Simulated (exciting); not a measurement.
Two BSE runs for the Ce L₃ edge of CeO2, space group Fm-3m. Run A: exciting, all-electron LAPW+lo, PBE, exchange and screened direct term (singlet BSE), 4×4×4 shifted k points, 28 conduction bands, |G+q| up to 3 bohr⁻¹ (2 in the exchange term), full RPA screening with nempty = 49, Lorentzian half width 1.74 eV. Run B differs in one setting: k mesh, kernel cutoff, basis, band set, screening or width.

Energy from the Kohn–Sham onset, core level to the lowest empty state found on the meshes used; one zero for both, scaled to A's maximum:

```csv
E (eV),A,B
-9.0,0.02,0.03
-8.5,0.02,0.03
-8.0,0.03,0.03
-7.5,0.03,0.03
-7.0,0.03,0.03
-6.5,0.03,0.04
-6.0,0.03,0.04
-5.5,0.04,0.04
-5.0,0.04,0.05
-4.5,0.04,0.05
-4.0,0.05,0.06
-3.5,0.05,0.06
-3.0,0.06,0.07
-2.5,0.06,0.08
-2.0,0.07,0.09
-1.5,0.08,0.11
-1.0,0.09,0.13
-0.5,0.11,0.15
0.0,0.12,0.17
0.5,0.14,0.20
1.0,0.16,0.25
1.5,0.20,0.30
2.0,0.24,0.38
2.5,0.30,0.48
3.0,0.38,0.60
3.5,0.47,0.71
4.0,0.57,0.79
4.5,0.65,0.84
5.0,0.72,0.87
5.5,0.76,0.92
6.0,0.79,0.98
6.5,0.82,1.02
7.0,0.86,1.03
7.5,0.91,1.01
8.0,0.96,0.96
8.5,1.00,0.87
9.0,0.98,0.76
9.5,0.91,0.64
10.0,0.79,0.54
10.5,0.66,0.45
11.0,0.55,0.39
11.5,0.46,0.34
12.0,0.40,0.31
12.5,0.35,0.28
13.0,0.32,0.26
13.5,0.30,0.25
14.0,0.28,0.24
14.5,0.26,0.23
15.0,0.26,0.23
15.5,0.26,0.23
16.0,0.26,0.24
16.5,0.27,0.25
17.0,0.28,0.26
17.5,0.29,0.27
18.0,0.31,0.28
18.5,0.32,0.29
19.0,0.33,0.30
19.5,0.33,0.30
20.0,0.33,0.30
20.5,0.33,0.29
21.0,0.33,0.29
21.5,0.32,0.28
22.0,0.32,0.28
22.5,0.33,0.28
23.0,0.33,0.28
23.5,0.32,0.28
24.0,0.30,0.26
24.5,0.28,0.24
25.0,0.26,0.22
25.5,0.24,0.20
26.0,0.22,0.19
26.5,0.20,0.18
27.0,0.19,0.17
27.5,0.19,0.17
```

Which is the likeliest?

The cutoff of the screened term (bohr⁻¹) from 3 to 2. The spectrum differs from run A by 24 % r.m.s. Moving the earlier curve by -1.2 eV leaves 7 %. The highest maximum lies at 7.0 eV (1.03), against 8.7 eV (1.00). The first bright state moves from 3.47 to 3.40 eV. The kernels miss the short-range part of the Coulomb interaction, its components above their cutoff. Other settings could leave a like mark; this is the change that was made.

Measured cost of this study's runs, whether or not they are used above (exciting, PBE, LAPW, CeO2, 3 atoms), all on 4 MPI ranks of Arm Neoverse V1, shared host:

| run | k-mesh | empty bands | runs | wall time |
| --- | --- | --- | --- | --- |
| SCF | 5×5×5 | – | 2 | 33 to 38 s each |
| core-level BSE | 4×4×4 | 28 | 1 | 12 min |
| core-level BSE (altered settings) | 4×4×4 | 28 | 1 | 10 min |

Each time is that of one step. Some steps read the files of earlier runs, which need not all be listed here.

[Banner, clock and machine lines of the logs are left out without a mark of their own.]

[Logs are printed without paths, hosts, clocks, repeated set-up lines and the standing remarks that a program may print on its own settings, such as how far it seeks lower states.]

[Hosts, paths, dates, database ids (printed as entryN), source tags and the programs' standing remarks are cut or masked in the printed files.]
